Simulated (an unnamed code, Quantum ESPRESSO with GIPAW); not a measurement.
# C_Q, η_Q and the second-order shift of 17O in SrZrO3

A plane-wave PAW calculation (PBEsol, the unnamed code) gives this electric field gradient, in 10²¹ V/m² and Cartesian axes, at one O site of SrZrO3 (atom 5; bound to Zr2Sr4; site symmetry m2m):

```
     -0.5156        0.5168        0.0000
      0.5168       -0.5156        0.0000
      0.0000        0.0000        1.0311
```

17O has spin 5/2, Q = -0.02558 barn and |γ|/2π = 5.7742 MHz/T. The cell is the P4/mbm form of a database entry, atoms relaxed, static and at 0 K. 

**Task.** Find C_Q, η_Q and ν_Q, and the shift and width of the central transition under fast MAS at 14.1 T and 20 T.

1. The tensor is symmetric and traceless. Its eigenvalues, ordered by size, are V_xx = 0.0012, V_yy = 1.0311 and V_zz = -1.0324.

2. η_Q = (V_xx − V_yy)/V_zz = 0.998.

3. C_Q = eQV_zz/h. One unit of 10²¹ V/m² with one barn gives 24.18 MHz, so C_Q = 24.18 × −0.02558 × −1.0324 = 0.639 MHz. A spectrum shows its size, not its sign.

4. ν_Q = 3C_Q/[2I(2I−1)] = 0.096 MHz in size, and P_Q = |C_Q|√(1 + η²/3) = 0.737 MHz.

5. The resonances lie at ν0 = 81.42 and 115.48 MHz, so ν_Q/ν0 is 0.001 at most and second order holds. The centre of gravity moves by δ_Q = −(3/40)(P_Q/ν0)² F × 10⁶ ppm, with F = [I(I+1) − 3/4]/[I²(2I−1)²] = 0.08: -0.492 ppm at 14.1 T and -0.244 ppm at 20 T.

6. Summing the second-order term over orientations gives a full width of 1.08 ppm (0.088 kHz) and 0.535 ppm (0.062 kHz). In ppm both fall as 1/B²: (14.1/20)² = 0.497. The spinning rate must pass the static width for this shape to show cleanly.

Measured cost: 4.5 s on 4 threads of Arm Neoverse V1, shared host (unnamed code, SCF and fields at the nuclei, PBEsol, SrZrO3, 10 atoms, k-mesh 4×4×6, cutoff 420 eV).

[Banner, clock, file and message-heading lines were taken out of the pw.x and gipaw.x logs.]

[Logs are printed without paths, hosts, clocks, repeated set-up lines and the standing remarks that a program may print on its own settings, such as how far it seeks lower states.]

[Hosts, paths, dates, database ids (printed as entryN), source tags and the programs' standing remarks are cut or masked in the printed files.]

[This study's Quantum ESPRESSO runs used a patched development version (8.0dev).]
